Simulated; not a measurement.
# Charge state 0 of S_i (8-fold void) in MgS (Fm-3m)

One charge state (0) of a self-interstitial in MgS (Fm-3m), run in a cell of 54 host atoms with 1 S put in.

Calculated with an electronic-structure code; plane-wave PAW DFT, PBEsol; relaxation and single points of a defect supercell.

## 1. Set-up

The cell holds 55 atoms: 27 Mg and 28 S. Its edges and angles: a = 10.992 Å, b = 10.992 Å, c = 10.992 Å, α = 60.0°, β = 60.0°, γ = 60.0°. It derives from MgS (space group Fm-3m). Nearest the centre at fractional (0.250, 0.250, 0.917): S55 at 0.00 Å, Mg25 at 2.24 Å, S2 at 2.24 Å, S12 at 2.24 Å, Mg19 at 2.24 Å, Mg7 at 2.24 Å, S24 at 2.24 Å, Mg29 at 2.24 Å.

Coordinates:

```xyz
55
Lattice="0.0000 7.7729 7.7729 7.7729 0.0000 7.7729 7.7729 7.7729 0.0000" Properties=species:S:1:pos:R:3 pbc="T T T"
Mg    0.0000    0.0000    0.0000
S     2.5910    2.5910    2.5910
Mg    2.5910    2.5910    0.0000
S     5.1819    5.1819    2.5910
Mg    5.1819    5.1819    0.0000
S     7.7729    7.7729    2.5910
Mg    2.5910    0.0000    2.5910
S     5.1819    2.5910    5.1819
Mg    5.1819    2.5910    2.5910
S     7.7729    5.1819    5.1819
Mg    7.7729    5.1819    2.5910
S    10.3638    7.7729    5.1819
Mg    5.1819    0.0000    5.1819
S     7.7729    2.5910    7.7729
Mg    7.7729    2.5910    5.1819
S    10.3638    5.1819    7.7729
Mg   10.3638    5.1819    5.1819
S    12.9548    7.7729    7.7729
Mg    0.0000    2.5910    2.5910
S     2.5910    5.1819    5.1819
Mg    2.5910    5.1819    2.5910
S     5.1819    7.7729    5.1819
Mg    5.1819    7.7729    2.5910
S     7.7729   10.3638    5.1819
Mg    2.5910    2.5910    5.1819
S     5.1819    5.1819    7.7729
Mg    5.1819    5.1819    5.1819
S     7.7729    7.7729    7.7729
Mg    7.7729    7.7729    5.1819
S    10.3638   10.3638    7.7729
Mg    5.1819    2.5910    7.7729
S     7.7729    5.1819   10.3638
Mg    7.7729    5.1819    7.7729
S    10.3638    7.7729   10.3638
Mg   10.3638    7.7729    7.7729
S    12.9548   10.3638   10.3638
Mg    0.0000    5.1819    5.1819
S     2.5910    7.7729    7.7729
Mg    2.5910    7.7729    5.1819
S     5.1819   10.3638    7.7729
Mg    5.1819   10.3638    5.1819
S     7.7729   12.9548    7.7729
Mg    2.5910    5.1819    7.7729
S     5.1819    7.7729   10.3638
Mg    5.1819    7.7729    7.7729
S     7.7729   10.3638   10.3638
Mg    7.7729   10.3638    7.7729
S    10.3638   12.9548   10.3638
Mg    5.1819    5.1819   10.3638
S     7.7729    7.7729   12.9548
Mg    7.7729    7.7729   10.3638
S    10.3638   10.3638   12.9548
Mg   10.3638   10.3638   10.3638
S    12.9548   12.9548   12.9548
S     9.0683    9.0683    3.8864
```

Screening for the image-charge correction: ε∞ = 5.53, ε0 = 14.81, from a response run on this crystal (DFPT, PBEsol) at that run's own cell.

The cell's shortest repeat is 11.0 Å.

## 2. Relaxation, PBEsol

Random displacements of about 0.05 Å break the site symmetry at the start, so that the relaxation can reach a distorted minimum if there is one. Forces are taken at one point at (¼, ¼, ¼).

A first try with fixed occupations did not converge (60 cycles in all, 44 s). This run has a Fermi–Dirac width of 0.01 eV.

Input file q0.relax_smeared/input.yaml:

```yaml
crystal:
  lattice:
    - [0.0, 2.59095128, 2.59095128]
    - [2.59095128, 0.0, 2.59095128]
    - [2.59095128, 2.59095128, 0.0]
  atoms:
    - { symbol: Mg, position: [0.0, 0.0, 0.0] }
    - { symbol: S, position: [0.5, 0.5, 0.5] }
  supercell: [3, 3, 3]
  defects: [{ interstitial: { symbol: S, position: [0.25, 0.25, 0.916667] } }]
basis:
  ecutwfc: 420
  xc_grid: 2
hamiltonian:
  xc: pbesol
kpoints:
  mp_grid: { grid: [1, 1, 1], shift: [0.25, 0.25, 0.25] }
scf:
  occupations: { method: fermi_dirac, width: 0.01 }
  max_iter: 60
output:
  forces: true
  charged_corrections: { epsilon: 5.53, static_epsilon: 14.81 }
relax:
  f_tol: 0.02
  max_steps: 80
  random_displacement: { amplitude: 0.05, seed: 8960 }
checkpoint:
  write: "../q0.relax_smeared.run"
  compress: false
  write_wavefunctions: true
  write_every: 100000
```

Launch:

```
$ dft run input.yaml --threads 4 --pin off --max-ram 7536MiB --backend cpu --events-out ev --progress --plain --runs-dir out
```

Numbers of over 12 decimals in the logs are rounded to 6 here.

Output:

```text
[... repeated set-up lines and file paths are left out, and long positions are rounded to six places ...]
Engine: dft, aarch64-unknown-linux-gnu
Pseudopotentials: kind: paw
Pseudopotential: Mg, paw, valence charge 10, recommended cutoff 420 eV (normal), Mg.paw
Pseudopotential: S, paw, valence charge 6, recommended cutoff 420 eV (normal), S.paw
Functional definition: PBEsol
  exchange = pbesol_x
  correlation = pbesol_c
Crystal: 55 atoms, lattice volume = 939.229 Å³
Basis set: ecut = 420 eV, 18197 PW (Γ), exchange–correlation on 150×150×150 points (8 copies of the dense FFT grid, shifted against one another)
Bands: 274, of which v1, the nominal top of the filled ones, is band 219 counted from 1 (218 counted from 0)
Symmetry: 1 space group operations
k-points: 1
Non-local potential: Mg, projectors of the file, l = 0: 3, l = 1: 2, l = 2: 1
Non-local potential: S, projectors of the file, l = 0: 2, l = 1: 2, l = 2: 2
PAW form: soft (Blöchl's): semilocal exchange-correlation on the pseudo side does not see the compensation charge
PAW frozen core: Mg, regenerated for the run's functional, and the local potential with it (the file was generated under x = pbe(κ = 0.804, μ = 0.219515), c = pbe(β = 0.066725))
PAW frozen core: S, regenerated for the run's functional, and the local potential with it (the file was generated under x = pbe(κ = 0.804, μ = 0.219515), c = pbe(β = 0.066725))
PAW one-centre angular grid: Mg, 110 points (default); XC on 64 Gauss nodes
PAW one-centre angular grid: S, 110 points (default); XC on 64 Gauss nodes
Initial density: superposition of atomic densities (neutral atoms: chi_scale 0, normalization atom), corrected by the library's trained network
Initial wavefunctions: pseudopotential atomic-orbital guess
Functional: x = pbesol(κ = 0.804, μ = 0.123457), c = pbesol(β = 0.046)
SCF iter   1: F=—  HF=-76470.194438 eV  |F-HF|=—  |Δ(HF+E_count)|=         —  Δρ=8.77e-3  dr2=1.57e0  ethr=1.77e-3  ⟨swp⟩=5.0  Hψ=1069  notcnv=0  defer=37
preconditioner: auto → Resta (q_TF=auto, 2.403 Å⁻¹)  ε∞=4.2  [insulator: Δε(μ)=0.129 eV  Ē_g=10.166 eV  σ=0.010 eV  W_gap=1.00  n_scr=228 (ndim 8)  ℏωp=18.1 eV  f_vac=0.000  D(μ)=0.64/eV (n_scr^D=0)  ε∞_Penn≈4.2]
SCF iter   2: F=—  HF=-76469.940791 eV  |F-HF|=—  |Δ(HF+E_count)|=   2.54e-1  Δρ=8.39e-3  dr2=9.37e-1  ethr=3.58e-4  ⟨swp⟩=2.0  Hψ=435  notcnv=0  defer=47
SCF iter   3: F=—  HF=-76469.936094 eV  |F-HF|=—  |Δ(HF+E_count)|=   4.70e-3  Δρ=7.23e-3  dr2=6.08e-1  ethr=2.14e-4  ⟨swp⟩=2.0  Hψ=344  notcnv=0  defer=47
SCF iter   4: F=—  HF=-76469.851383 eV  |F-HF|=—  |Δ(HF+E_count)|=   8.47e-2  Δρ=3.38e-3  dr2=1.30e-1  ethr=1.39e-4  ⟨swp⟩=2.0  Hψ=407  notcnv=0  defer=47
SCF iter   5: F=—  HF=-76469.839982 eV  |F-HF|=—  |Δ(HF+E_count)|=   1.14e-2  Δρ=2.00e-3  dr2=4.71e-2  ethr=2.96e-5  ⟨swp⟩=2.0  Hψ=318  notcnv=0  defer=47
SCF iter   6: F=—  HF=-76469.840561 eV  |F-HF|=—  |Δ(HF+E_count)|=   5.80e-4  Δρ=3.07e-3  dr2=9.36e-2  ethr=1.07e-5  ⟨swp⟩=3.0  Hψ=348  notcnv=0  defer=47
SCF iter   7: F=—  HF=-76469.836832 eV  |F-HF|=—  |Δ(HF+E_count)|=   3.73e-3  Δρ=1.62e-3  dr2=2.62e-2  ethr=1.07e-5  ⟨swp⟩=1.0  Hψ=227  notcnv=0  defer=47
SCF iter   8: F=—  HF=-76469.836806 eV  |F-HF|=—  |Δ(HF+E_count)|=   2.58e-5  Δρ=2.53e-3  dr2=6.21e-2  ethr=5.98e-6  ⟨swp⟩=2.0  Hψ=232  notcnv=0  defer=47  recentre
SCF iter   9: F=—  HF=-76469.834839 eV  |F-HF|=—  |Δ(HF+E_count)|=   1.97e-3  Δρ=1.02e-3  dr2=1.03e-2  ethr=5.98e-6  ⟨swp⟩=1.0  Hψ=227  notcnv=0  defer=47
SCF iter  10: F=—  HF=-76469.834344 eV  |F-HF|=—  |Δ(HF+E_count)|=   4.95e-4  Δρ=1.66e-4  dr2=2.83e-4  ethr=2.34e-6  ⟨swp⟩=2.0  Hψ=228  notcnv=0  defer=47
SCF iter  11: F=—  HF=-76469.833963 eV  |F-HF|=—  |Δ(HF+E_count)|=   3.81e-4  Δρ=1.06e-4  dr2=9.68e-5  ethr=6.46e-8  ⟨swp⟩=2.0  Hψ=275  notcnv=0  defer=47
SCF iter  12: F=—  HF=-76469.833960 eV  |F-HF|=—  |Δ(HF+E_count)|=   2.69e-6  Δρ=4.95e-5  dr2=2.51e-5  ethr=2.21e-8  ⟨swp⟩=2.0  Hψ=339  notcnv=0  defer=47
SCF iter  13: F=-76469.833954 eV  HF=-76469.833958 eV  |F-HF|=3.95e-6  |Δ(HF+E_count)|=   2.61e-6  Δρ=2.13e-5  dr2=5.34e-6  ethr=2.28e-9  ⟨swp⟩=4.0  Hψ=773  notcnv=0
SCF 1 converged in 13 iterations: F = -76469.833954 eV  dr2 = 5.34e-6
  greatest PAW one-centre occupation: 1.000 electrons in one spin orbital (limit 2), on the Mg atom at site 28 (counted from 0), in its partial waves of l = 0
relax step   1: F+E_penalty+E_count = -76469.83395376 eV  Δ(F+E_penalty+E_count) = +0.000e0 eV  max|allowed force component| = 3.057e0 eV/Å  Δτ_max = 0.0000 Å  (13 SCF iters, dr2 threshold 1.00e-5 eV, accepted)
[... the SCF cycles and remarks between the steps are left out from here to the last step ...]
relax step   2: F+E_penalty+E_count = -76473.30551679 eV  Δ(F+E_penalty+E_count) = -3.472e0 eV  max|allowed force component| = 4.947e0 eV/Å  Δτ_max = 0.1811 Å  (7 SCF iters, dr2 threshold 1.00e-4 eV, accepted)
relax step   3: F+E_penalty+E_count = -76475.11006764 eV  Δ(F+E_penalty+E_count) = -1.805e0 eV  max|allowed force component| = 3.679e0 eV/Å  Δτ_max = 0.2000 Å  (5 SCF iters, dr2 threshold 1.00e-4 eV, accepted)
relax step   4: F+E_penalty+E_count = -76476.20062211 eV  Δ(F+E_penalty+E_count) = -1.091e0 eV  max|allowed force component| = 2.237e0 eV/Å  Δτ_max = 0.1947 Å  (5 SCF iters, dr2 threshold 1.00e-4 eV, accepted)
relax step   5: F+E_penalty+E_count = -76476.78576383 eV  Δ(F+E_penalty+E_count) = -5.851e-1 eV  max|allowed force component| = 1.630e0 eV/Å  Δτ_max = 0.2000 Å  (5 SCF iters, dr2 threshold 1.00e-4 eV, accepted)
relax step   6: F+E_penalty+E_count = -76477.17832956 eV  Δ(F+E_penalty+E_count) = -3.926e-1 eV  max|allowed force component| = 6.847e-1 eV/Å  Δτ_max = 0.1947 Å  (4 SCF iters, dr2 threshold 1.00e-4 eV, accepted)
relax step   7: F+E_penalty+E_count = -76477.44086398 eV  Δ(F+E_penalty+E_count) = -2.625e-1 eV  max|allowed force component| = 3.227e-1 eV/Å  Δτ_max = 0.2000 Å  (5 SCF iters, dr2 threshold 8.27e-5 eV, accepted)
relax step   8: F+E_penalty+E_count = -76477.52922524 eV  Δ(F+E_penalty+E_count) = -8.836e-2 eV  max|allowed force component| = 1.599e-1 eV/Å  Δτ_max = 0.2000 Å  (5 SCF iters, dr2 threshold 1.84e-5 eV, accepted)
relax step   9: F+E_penalty+E_count = -76477.54172606 eV  Δ(F+E_penalty+E_count) = -1.250e-2 eV  max|allowed force component| = 3.661e-1 eV/Å  Δτ_max = 0.1442 Å  (5 SCF iters, dr2 threshold 5.68e-6 eV, accepted)
relax step  10: F+E_penalty+E_count = -76477.55381537 eV  Δ(F+E_penalty+E_count) = -1.209e-2 eV  max|allowed force component| = 1.185e-1 eV/Å  Δτ_max = 0.0560 Å  (4 SCF iters, dr2 threshold 3.29e-5 eV, accepted)
relax step  11: F+E_penalty+E_count = -76477.55421541 eV  Δ(F+E_penalty+E_count) = -4.000e-4 eV  max|allowed force component| = 5.565e-2 eV/Å  Δτ_max = 0.0260 Å  (4 SCF iters, dr2 threshold 1.47e-6 eV, accepted)
relax step  12: F+E_penalty+E_count = -76477.55406619 eV  Δ(F+E_penalty+E_count) = +1.492e-4 eV  max|allowed force component| = 4.998e-2 eV/Å  Δτ_max = 0.0385 Å  (6 SCF iters, rejected (line search))
relax step  13: F+E_penalty+E_count = -76477.55421566 eV  Δ(F+E_penalty+E_count) = -2.537e-7 eV  max|allowed force component| = 5.564e-2 eV/Å  Δτ_max = 0.0000 Å  (6 SCF iters, accepted)
relax step  14: F+E_penalty+E_count = -76477.55409598 eV  Δ(F+E_penalty+E_count) = +1.197e-4 eV  max|allowed force component| = 4.953e-2 eV/Å  Δτ_max = 0.0382 Å  (5 SCF iters, dr2 threshold 6.83e-7 eV, rejected (line search))
relax step  15: F+E_penalty+E_count = -76477.55502728 eV  Δ(F+E_penalty+E_count) = -8.116e-4 eV  max|allowed force component| = 6.569e-2 eV/Å  Δτ_max = 0.0184 Å  (6 SCF iters, accepted)
relax step  16: F+E_penalty+E_count = -76477.55555686 eV  Δ(F+E_penalty+E_count) = -5.296e-4 eV  max|allowed force component| = 1.322e-2 eV/Å  Δτ_max = 0.0147 Å  (4 SCF iters, dr2 threshold 4.31e-6 eV, accepted)
iter 1 solved again at ethr=9.23e-11 eV; its pass at ethr=3.10e-3 eV (dr2=4.04e-7 eV) is discarded
SCF iter   1: F=—  HF=-76477.555525 eV  |F-HF|=—  |Δ(HF+E_count)|=         —  Δρ=6.67e-6  dr2=4.04e-7  ethr=9.23e-11  ⟨swp⟩=1.0  Hψ=764  notcnv=0  defer=47
SCF iter   2: F=—  HF=-76477.555557 eV  |F-HF|=—  |Δ(HF+E_count)|=   3.16e-5  Δρ=3.90e-6  dr2=1.43e-7  ethr=9.23e-11  ⟨swp⟩=2.0  Hψ=401  notcnv=0  defer=47
SCF iter   3: F=-76477.555557 eV  HF=-76477.555557 eV  |F-HF|=2.31e-9  |Δ(HF+E_count)|=   1.71e-8  Δρ=8.19e-7  dr2=9.14e-9  ethr=2.28e-11  ⟨swp⟩=4.0  Hψ=837  notcnv=0
SCF 17 converged in 3 iterations: F = -76477.555557 eV  dr2 = 9.14e-9
relax step  17: F+E_penalty+E_count = -76477.55555692 eV  Δ(F+E_penalty+E_count) = -6.851e-8 eV  max|allowed force component| = 1.324e-2 eV/Å  Δτ_max = 0.0000 Å  (3 SCF iters, accepted)
NSCF: frozen V_eff on 1 k-points
the band table was solved once a step of the walk had ended and its energy, with any forces and stress, was formed, with the checks that follow a solve (1049 applications of the Hamiltonian). They found nothing against the state; [...]
SCF converged after 3 iterations
Free energy (F): -76477.555557 eV
Harris-Foulkes:  -76477.555557 eV  (|F-HF|=2.31e-9)
Internal energy: -76477.555557 eV  (E = F + TS)
E sigma→0 (E₀):  -76477.555557 eV
Fermi energy:    8.585703 eV
--- Per-component energies (eV) ---
  E_band       = -8768.085617
  E_kinetic    = 5138.097799
  E_local      = -44780.471571  (includes V_loc(G=0)·N_el)
  E_nonlocal   = 3384.705221
  E_hartree    = 15942.091820
  E_xc         = -3521.155577
  E_vxc        = -3524.042055  (∫ρ·V_xc dr)
  E_paw        = -23955.832803  (= ΣΔE_a)
  E_vpaw       = -870.557379  (= ΣTr[D̂ρ^β])
  E_aug_tail   = -0.000036  (compensation charges beyond the density's cutoff)
  E_ewald      = -28688.314272
  E_core_change = 3.323862  (= ΣΔE_core)
  E_smearing   = -0.000000  (= −TS)
  E_closure    = 0.000000  (closes the sum)
  Σ components = -76477.555557   (vs F -76477.555557, Δ=0.00e0)
--- Forces (eV/Å), atoms counted from 1 ---
  atom   1  Mg     0.00016486    -0.00073184    -0.00077476
  atom   2  S     -0.00665146    -0.00265107     0.00158393
  [... 3 atoms left out ...]
  atom   6  S      0.00575509     0.00795590    -0.00000921
  atom   7  Mg     0.00169181    -0.00102578     0.00156633
  [... 1 atom left out ...]
  atom   9  Mg    -0.00076215    -0.00092771     0.00154655
  [... 2 atoms left out ...]
  atom  12  S     -0.00769694     0.00767865     0.00446532
  [... 6 atoms left out ...]
  atom  19  Mg     0.00188566    -0.00227149     0.00878313
  [... 4 atoms left out ...]
  atom  24  S      0.00822625    -0.00862787    -0.01324205
  atom  25  Mg    -0.00582831    -0.00341671    -0.00525726
  [... 3 atoms left out ...]
  atom  29  Mg     0.00201269     0.00343048    -0.00426392
  [... 25 atoms left out ...]
  atom  55  S     -0.01158799     0.00998026     0.01138069
  max |Σ_I F_I| component: 4.54e-6 eV/Å
--- Band table (eV) ---
  k-point 0: bands = ["-67.7352", "-67.7350", "-67.7342", "-67.7341", [... 266 left out ...] "14.0099", "14.0173", "14.1192", "14.1697"]
--- Relaxed structure (17 steps of the walk, 15 accepted, 0 SCFs on fresh bases) ---
  F+E_penalty+E_count = -76477.55555692 eV   max|allowed force component| = 1.324e-2 eV/Å
  atoms:
    - { symbol: Mg, position: [-0.004751, 0.002104, 0.000819] }
    - { symbol: S, position: [0.148577, 0.170902, 0.176972] }
    [... 3 atoms left out ...]
    - { symbol: S, position: [0.150430, 0.168340, 0.835701] }
    - { symbol: Mg, position: [-0.008491, 0.335234, 0.002888] }
    [... 1 atom left out ...]
    - { symbol: Mg, position: [-0.005587, 0.333597, 0.335584] }
    [... 2 atoms left out ...]
    - { symbol: S, position: [0.148458, 0.509516, 0.838399] }
    [... 6 atoms left out ...]
    - { symbol: Mg, position: [0.313096, -0.010842, 0.015012] }
    [... 4 atoms left out ...]
    - { symbol: S, position: [0.606505, 0.127799, 0.794512] }
    - { symbol: Mg, position: [0.314055, 0.351430, 0.018660] }
    [... 3 atoms left out ...]
    - { symbol: Mg, position: [0.313305, 0.347439, 0.656901] }
    [... 25 atoms left out ...]
    - { symbol: S, position: [0.383677, 0.207990, 0.875974] }
```

Wall time 2.8 min (4 threads of Arm Neoverse V1, shared host); peak memory 1.7 GiB; 11 min of CPU time.

Relaxation path:

| step | energy less that of the first step (eV) | largest force component (eV/Å) |
| --- | --- | --- |
| 1 | 0.0000 | 3.0565 |
| 2 | -3.4716 | 4.9472 |
| 3 | -5.2761 | 3.6789 |
| 4 | -6.3667 | 2.2367 |
| 5 | -6.9518 | 1.6299 |
| 6 | -7.3444 | 0.6847 |
| 7 | -7.6069 | 0.3227 |
| 8 | -7.6953 | 0.1599 |
| 9 | -7.7078 | 0.3661 |
| 10 | -7.7199 | 0.1185 |
| 11 | -7.7203 | 0.0557 |
| 12 | -7.7201 | 0.0500 |
| 13 | -7.7203 | 0.0556 |
| 14 | -7.7201 | 0.0495 |
| 15 | -7.7211 | 0.0657 |
| 16 | -7.7216 | 0.0132 |
| 17 | -7.7216 | 0.0132 |

Relaxation steps 12, 14 were tried and not accepted.

The atoms that moved most (Å, from the sites as typed, ahead of the random displacement, the mean shift of all atoms taken out):

| atom | dx | dy | dz | length |
| --- | --- | --- | --- | --- |
| S55 | -0.642 | 0.722 | 0.717 | 1.203 |
| S24 | -0.603 | 0.525 | 0.531 | 0.960 |
| Mg25 | 0.286 | -0.006 | -0.004 | 0.286 |
| Mg41 | -0.238 | -0.040 | -0.042 | 0.245 |
| Mg19 | 0.033 | -0.042 | -0.237 | 0.242 |
| Mg29 | 0.034 | -0.233 | -0.041 | 0.239 |
| Mg47 | 0.015 | -0.006 | 0.190 | 0.191 |
| Mg37 | 0.012 | 0.186 | -0.005 | 0.186 |

The largest force component ends at 0.0132 eV/Å, within the tolerance of 0.02 eV/Å. The energy fell by 7.72 eV, counted from the randomly displaced start.

Neighbours of S55 at the end:

| atom | distance (Å) |
| --- | --- |
| S24 | 2.004 |
| Mg25 | 2.366 |
| Mg19 | 2.393 |
| Mg29 | 2.394 |
| S2 | 2.991 |
| S12 | 2.995 |
| S6 | 3.067 |
| Mg37 | 3.459 |
| Mg47 | 3.466 |

Among the atoms that came to bonding distance: S24–S55 2.00 Å (from 2.24).

(Continued in part 2 of 2.)

[Logs are printed without paths, hosts, clocks, repeated set-up lines and the standing remarks that a program may print on its own settings, such as how far it seeks lower states.]

[Hosts, paths, dates, database ids (printed as entryN), source tags and the programs' standing remarks are cut or masked in the printed files.]

[A defect's name tells the site on which it was built; relaxed atoms can leave that site.]

[For some hosts the program warned that the k-mesh of the response run may be too coarse for force constants and the static dielectric constant; such warnings are not shown here.]
